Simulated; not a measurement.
# SnO2: band edges, effective masses and transport

Aim: where do the bands of SnO2 have their extrema, how heavy are electrons and holes, and what Seebeck coefficient follows?

Calculated with an electronic-structure code; DFT PBEsol, scalar-relativistic, plane waves, PAW; PAW set soft_1.

Report form: the programs' logs are mostly left out.

## (1) The structure

Symmetry: Pa-3, No. 205, cubic system. Conventional cell: a = 5.175 Å, b = 5.175 Å, c = 5.175 Å, α = 90.00°, β = 90.00°, γ = 90.00°. Sn has 6 O at 2.11 Å nearest. Nearest to O lie 3 Sn at 2.11 Å. Farther neighbours and most contacts between anions are not listed.

Coordinates:

```cif
data_structure
_symmetry_space_group_name_H-M 'Pa-3'
_symmetry_Int_Tables_number 205
_cell_length_a 5.1753
_cell_length_b 5.1753
_cell_length_c 5.1753
_cell_angle_alpha 90.000
_cell_angle_beta 90.000
_cell_angle_gamma 90.000
_cell_volume 138.61
loop_
_atom_site_label
_atom_site_type_symbol
_atom_site_symmetry_multiplicity
_atom_site_Wyckoff_symbol
_atom_site_fract_x
_atom_site_fract_y
_atom_site_fract_z
_atom_site_occupancy
Sn1 Sn 4 a 0.00000 0.50000 0.50000 1
O1 O 8 c 0.33890 0.16110 0.83890 1
```

## (2) A first look on a coarse mesh

A coarse mesh with broad smearing shows cheaply whether there is a gap and how far the cell is from rest. The later settings follow from it.

input.yaml

```yaml
crystal:
  lattice:
    - [5.175256, 0.0, 0.0]
    - [0.0, 5.175256, 0.0]
    - [0.0, 0.0, 5.175256]
  atoms:
    - { symbol: Sn, position: [0.0, 0.5, 0.5] }
    - { symbol: Sn, position: [0.5, 0.5, 0.0] }
    - { symbol: Sn, position: [0.5, 0.0, 0.5] }
    - { symbol: Sn, position: [0.0, 0.0, 0.0] }
    - { symbol: O, position: [0.338902, 0.161098, 0.838902] }
    - { symbol: O, position: [0.161098, 0.838902, 0.338902] }
    - { symbol: O, position: [0.838902, 0.338902, 0.161098] }
    - { symbol: O, position: [0.661098, 0.661098, 0.661098] }
    - { symbol: O, position: [0.338902, 0.338902, 0.338902] }
    - { symbol: O, position: [0.161098, 0.661098, 0.838902] }
    - { symbol: O, position: [0.838902, 0.161098, 0.661098] }
    - { symbol: O, position: [0.661098, 0.838902, 0.161098] }
kpoints:
  mp_grid: { grid: [4, 4, 4] }
hamiltonian:
  xc: pbesol
  pseudopotentials: { kind: paw, paw: { folder: soft_1 }, xc_functional: pbe }
scf:
  occupations: { method: gaussian, width: 0.1 }
output:
  forces: true
  stress: true
  eigenvalues: true
basis:
  ecutwfc: 600.0
```

Started as:

```
dft run input.yaml --threads 8 --pin off --max-ram 16384MiB --backend cpu --events-out ev --progress --plain --runs-dir out
```

It took 2.6 s on 8 threads of Arm Neoverse V1, shared host; peak memory 0.93 GiB; 16 s of CPU time.

A gap read on the k-mesh alone can miss the band edges.

Numbers from this step:

| Item | Value |
| --- | --- |
| free energy | -28285.4001 eV |
| pressure | -7.287 GPa |
| energy per atom | -2357.1167 eV |
| volume per atom | 11.55 Å³/atom |
| VBM k | 0, 0, -0.5 |
| CBM k | 0, 0, 0 |
| gap on the ground-state mesh | 0.5044 eV |
| direct gap on the ground-state mesh | 0.5628 eV |

The cell starts stretched (-7.3 GPa), and the mesh shows a gap of 0.50 eV.

## (3) Relaxation

Band edges move by tens of meV for each per cent of volume, so cell and ions are relaxed before anything is read from the bands.

input.yaml: that of step 2 with these lines changed.

```diff
@@ -19,3 +19,3 @@
 kpoints:
-  mp_grid: { grid: [4, 4, 4] }
+  mp_grid: { grid: [6, 6, 6] }
 hamiltonian:
@@ -24,3 +24,3 @@
 scf:
-  occupations: { method: gaussian, width: 0.1 }
+  occupations: { method: gaussian, width: 0.02 }
 output:
@@ -31 +31,6 @@
   ecutwfc: 600.0
+relax:
+  adjacent_minimum: "off"
+  f_tol: 0.005
+  max_steps: 80
+  cell: { stress_tol: 0.05 }
```

Wall time 17 s (8 threads); peak memory 1.1 GiB.

Relaxation path:

| step | energy less that of the first step (eV) | largest force component (eV/Å) | pressure (GPa) | volume (Å³) |
| --- | --- | --- | --- | --- |
| 1 | 0.0000 | 0.0140 | -7.26 | 138.61 |
| 2 | -0.1194 | 0.0020 | 0.16 | 133.45 |
| 3 | -0.1194 | 0.0003 | -0.01 | 133.55 |
| 4* | -0.1189 | 0.0003 | -0.01 | 133.55 |

Relaxation steps marked * repeat the geometry before them on a plane-wave basis chosen anew for their cell, so energy and pressure can jump there.

The run keeps the 24 symmetry operations that it works with, so distortions that break them were not tested.

| conventional cell, symmetrised | before | after | change |
| --- | --- | --- | --- |
| a (Å) | 5.175 | 5.111 | -1.2 % |
| b (Å) | 5.175 | 5.111 | -1.2 % |
| c (Å) | 5.175 | 5.111 | -1.2 % |
| volume (Å³/atom) | 11.55 | 11.13 | -3.7 % |

This step gave:

```
free energy                         : -28285.5236 eV
pressure                            : -0.01300 GPa
energy per atom                     : -2357.1270 eV
volume per atom                     : 11.13 Å³/atom
VBM k                               : 0, 0.1667, 0.3333
gap on the ground-state mesh        : 0.8472 eV
direct gap on the ground-state mesh : 0.9280 eV
```

The relaxation ends with a largest force component of 2.7e-4 eV/Å and a pressure of -0.01 GPa.

## (4) Tighter thresholds

The runs that follow take small differences, which need a base closer to rest than an ordinary relaxation gives.

input.yaml

```yaml
crystal:
  lattice:
    - [5.1114958006, 0.0, 0.0]
    - [0.0, 5.1114958006, 0.0]
    - [0.0, 0.0, 5.1114958006]
  atoms:
    - { symbol: Sn, position: [0.0, 0.5, 0.5] }
    - { symbol: Sn, position: [0.5, 0.5, 0.0] }
    - { symbol: Sn, position: [0.5, 0.0, 0.5] }
    - { symbol: Sn, position: [0.0, 0.0, 0.0] }
    - { symbol: O, position: [0.3392684717, 0.1607315283, 0.8392684717] }
    - { symbol: O, position: [0.1607315283, 0.8392684717, 0.3392684717] }
    - { symbol: O, position: [0.8392684717, 0.3392684717, 0.1607315283] }
    - { symbol: O, position: [0.6607315283, 0.6607315283, 0.6607315283] }
    - { symbol: O, position: [0.3392684717, 0.3392684717, 0.3392684717] }
    - { symbol: O, position: [0.1607315283, 0.6607315283, 0.8392684717] }
    - { symbol: O, position: [0.8392684717, 0.1607315283, 0.6607315283] }
    - { symbol: O, position: [0.6607315283, 0.8392684717, 0.1607315283] }
kpoints:
  mp_grid: { grid: [6, 6, 6] }
hamiltonian:
  xc: pbesol
  pseudopotentials: { kind: paw, paw: { folder: soft_1 }, xc_functional: pbe }
scf:
  occupations: { method: fixed }
output:
  forces: true
  stress: true
  eigenvalues: true
basis:
  ecutwfc: 600.0
relax:
  adjacent_minimum: "off"
  f_tol: 0.001
  max_steps: 60
  cell: { stress_tol: 0.01 }
```

It took 13 s on 8 threads; peak memory 1 GiB; 91 s of CPU time.

Little changed from the start: no atom moved by 0.005 Å and no cell edge by 0.1 %.

Numbers from this step:

```yaml
pressure: -2.32e-4 GPa
gap_on_the_ground_state_mesh: 0.8478 eV
direct_gap_on_the_ground_state_mesh: 0.9286 eV
```

## (5) Bands over the whole zone

A mesh of 8×8×8 points at fixed density shows where the extrema lie and feeds the interpolation.

input.yaml

```yaml
crystal:
  lattice:
    - [5.1113836226, 0.0, 0.0]
    - [0.0, 5.1113836226, 0.0]
    - [0.0, 0.0, 5.1113836226]
  atoms:
    - { symbol: Sn, position: [0.0, 0.5, 0.5] }
    - { symbol: Sn, position: [0.5, 0.5, 0.0] }
    - { symbol: Sn, position: [0.5, 0.0, 0.5] }
    - { symbol: Sn, position: [0.0, 0.0, 0.0] }
    - { symbol: O, position: [0.3392841861, 0.1607158139, 0.8392841861] }
    - { symbol: O, position: [0.1607158139, 0.8392841861, 0.3392841861] }
    - { symbol: O, position: [0.8392841861, 0.3392841861, 0.1607158139] }
    - { symbol: O, position: [0.6607158139, 0.6607158139, 0.6607158139] }
    - { symbol: O, position: [0.3392841861, 0.3392841861, 0.3392841861] }
    - { symbol: O, position: [0.1607158139, 0.6607158139, 0.8392841861] }
    - { symbol: O, position: [0.8392841861, 0.1607158139, 0.6607158139] }
    - { symbol: O, position: [0.6607158139, 0.8392841861, 0.1607158139] }
kpoints:
  mp_grid: { grid: [6, 6, 6] }
  band_path:
    path:
      - [[0.0, 0.0, 0.0], [0.0, 0.5, 0.0], [0.5, 0.5, 0.0], [0.0, 0.0, 0.0], [0.5, 0.5, 0.5], [0.0, 0.5, 0.0]]
      - [[0.5, 0.5, 0.5], [0.5, 0.5, 0.0], [0.5, 0.0, 0.0]]
    npoints: 8
hamiltonian:
  xc: pbesol
  pseudopotentials: { kind: paw, paw: { folder: soft_1 }, xc_functional: pbe }
scf:
  occupations: { method: gaussian, width: 0.01 }
  n_extra_bands: 18
output:
  eigenvalues: true
  boltztrap: { nscf_kmesh: [8, 8, 8] }
basis:
  ecutwfc: 600.0
checkpoint:
  read: start.run
  write: ck
  compress: false
  write_wavefunctions: false
  write_every: 100000
```

Elapsed: 13 s, on 8 threads; peak memory 1.1 GiB.

Numbers from this step:

| Quantity | Value |
| --- | --- |
| free energy | -28285.5237 eV |

The electronic bands at the labelled points (eV, zero at the Fermi level of the run; v1 is the highest filled band, c1 the lowest empty one):

```
    point     v4     v3     v2     v1    c1    c2    c3    c4
        Γ  -0.72  -0.51  -0.51  -0.51  0.42  5.63  5.63  5.63
  halfway  -0.97  -0.60  -0.56  -0.47  1.78  4.89  4.91  5.30
        X  -0.90  -0.90  -0.44  -0.44  3.51  3.51  4.68  4.68
  halfway  -0.88  -0.88  -0.47  -0.47  3.89  3.89  4.63  4.63
        M  -0.75  -0.75  -0.75  -0.75  4.37  4.37  4.37  4.37
  halfway  -1.08  -0.62  -0.56  -0.49  2.56  4.64  4.74  5.01
        Γ  -0.72  -0.51  -0.51  -0.51  0.42  5.63  5.63  5.63
  halfway  -1.08  -0.77  -0.59  -0.59  3.14  4.67  4.67  4.83
        R  -1.08  -1.08  -1.08  -1.08  4.88  4.88  4.88  4.88
  halfway  -0.91  -0.91  -0.71  -0.71  4.13  4.13  4.67  4.67
        X  -0.90  -0.90  -0.44  -0.44  3.51  3.51  4.68  4.68
jump to R  -1.08  -1.08  -1.08  -1.08  4.88  4.88  4.88  4.88
  halfway  -0.91  -0.91  -0.91  -0.91  4.59  4.59  4.59  4.59
        M  -0.75  -0.75  -0.75  -0.75  4.37  4.37  4.37  4.37
  halfway  -0.86  -0.86  -0.64  -0.64  3.78  3.78  4.63  4.63
       X1  -0.90  -0.90  -0.44  -0.44  3.51  3.51  4.68  4.68
```

On this path the gap is indirect, 0.85 eV, with the valence top between X and M and the conduction bottom at Γ. The least direct gap is 0.93 eV.

## (6) Search between mesh points

An extremum need not lie on a mesh point. Small steps around each candidate give slope and curvature, and a Newton step moves towards the true extremum.

input.yaml, the sections that differ from step 5:

```yaml
kpoints:
  mp_grid: { grid: [6, 6, 6] }
output:
  eigenvalues: true
  eigenstates:
    kpoints:
      - [0.0, 0.125, 0.375]
      - [0.0625, 0.125, 0.375]
      - [0.0, 0.1875, 0.375]
      - [0.0, 0.125, 0.4375]
      - [0.044194174, 0.169194174, 0.375]
      - [0.044194174, 0.080805826, 0.375]
      - [0.044194174, 0.125, 0.419194174]
      - [0.044194174, 0.125, 0.330805826]
      - [0.0, 0.169194174, 0.419194174]
      - [0.0, 0.169194174, 0.330805826]
      - [-0.0625, 0.125, 0.375]
      - [0.0, 0.0625, 0.375]
      - [0.0, 0.125, 0.3125]
      - [-0.044194174, 0.080805826, 0.375]
      - [-0.044194174, 0.169194174, 0.375]
      - [-0.044194174, 0.125, 0.330805826]
      - [-0.044194174, 0.125, 0.419194174]
      - [0.0, 0.080805826, 0.330805826]
      - [0.0, 0.080805826, 0.419194174]
# crystal, hamiltonian, scf, basis, checkpoint: as in step 5
```

Run time: 7 s. Hardware: 8 threads; peak memory 1 GiB.

## (7) Search between mesh points

input.yaml, the sections that differ from step 6:

```yaml
output:
  eigenvalues: true
  eigenstates:
    kpoints:
      - [0.0, 0.128087698, 0.390625815]
      - [0.020833333, 0.128087698, 0.390625815]
      - [0.0, 0.148921031, 0.390625815]
      - [0.0, 0.128087698, 0.411459148]
      - [0.014731391, 0.142819089, 0.390625815]
      - [0.014731391, 0.113356306, 0.390625815]
      - [0.014731391, 0.128087698, 0.405357206]
      - [0.014731391, 0.128087698, 0.375894423]
      - [0.0, 0.142819089, 0.405357206]
      - [0.0, 0.142819089, 0.375894423]
      - [-0.020833333, 0.128087698, 0.390625815]
      - [0.0, 0.107254364, 0.390625815]
      - [0.0, 0.128087698, 0.369792481]
      - [-0.014731391, 0.113356306, 0.390625815]
      - [-0.014731391, 0.142819089, 0.390625815]
      - [-0.014731391, 0.128087698, 0.375894423]
      - [-0.014731391, 0.128087698, 0.405357206]
      - [0.0, 0.113356306, 0.375894423]
      - [0.0, 0.113356306, 0.405357206]
# crystal, kpoints, hamiltonian, scf, basis, checkpoint: as in step 6
```

Run time: 7.1 s. Hardware: 8 threads; peak memory 1 GiB.

## (8) Curvature at the band edges

Central differences along 13 directions give the curvature at each extremum. Two step lengths are used, which the caption names.

input.yaml, the sections that differ from step 7:

```yaml
output:
  eigenvalues: true
  eigenstates:
    kpoints:
      - [0.0, 0.0, 0.0]
      - [0.006508016, 0.0, 0.0]
      - [0.0, 0.006508016, 0.0]
      - [0.0, 0.0, 0.006508016]
      - [0.004601862, 0.004601862, 0.0]
      - [0.004601862, -0.004601862, 0.0]
      - [0.004601862, 0.0, 0.004601862]
      - [0.004601862, 0.0, -0.004601862]
      [... 98 more points cut here ...]
# crystal, kpoints, hamiltonian, scf, basis, checkpoint: as in step 7
```

The job ended after 18 s (8 threads; peak memory 1.3 GiB; 2.2 min of CPU time).

This step gave:

```yaml
gap: 0.8412 eV
least_direct_gap_at_the_extrema: 0.9286 eV
```

Principal masses from central differences at 0.008 and 0.03 1/Å; none where several bands meet, where no mass tensor could be fitted or where the gap at the point is too small for a parabola. Band extrema:

```csv
band,point,k1,k2,k3,valleys in the zone,degeneracy,E - E_VBM (eV),direct gap there (eV),m1 (m_e),m2 (m_e),m3 (m_e),DOS mass of one valley (m_e),conductivity mass (m_e),non-parabolicity (1/eV)
conduction,Γ,0,0,0,1,1,0.8412,0.9286,0.131,0.131,0.131,0.131,0.131,-
valence,"(0,0.13,0.39)",0,0.131,0.3935,12,1,0,3.393,1.5,1.83,7.91,2.79,2.24,-
```

Cartesian directions of the cell. Directional masses, by row:

```
      band          point  branch from the edge  offset from the edge (eV)  m along 100 (m_e)  m along 010 (m_e)  m along 001 (m_e)  m along 110 (m_e)  m along 101 (m_e)  m along 011 (m_e)  m along 111 (m_e)
conduction              Γ                     1                          0              0.131              0.131              0.131              0.131              0.131              0.131              0.131
   valence  (0,0.13,0.39)                     1                          0                1.5               1.84               7.79               1.65               2.52                2.7               2.13
   valence  (0,0.13,0.39)                     2                     0.0408               1.01               2.51               5.43               1.44                1.7               3.09               1.83
```

The refined gap is 0.841 eV, 7 meV under the value on the ground-state mesh, which misses an extremum.

(Part 1 of 2 ends here.)

[Launcher and loader lines and one remark on files are left out of these logs.]

[Logs are printed without paths, hosts, clocks, repeated set-up lines and the standing remarks that a program may print on its own settings, such as how far it seeks lower states.]

[Hosts, paths, dates, database ids (printed as entryN), source tags and the programs' standing remarks are cut or masked in the printed files.]
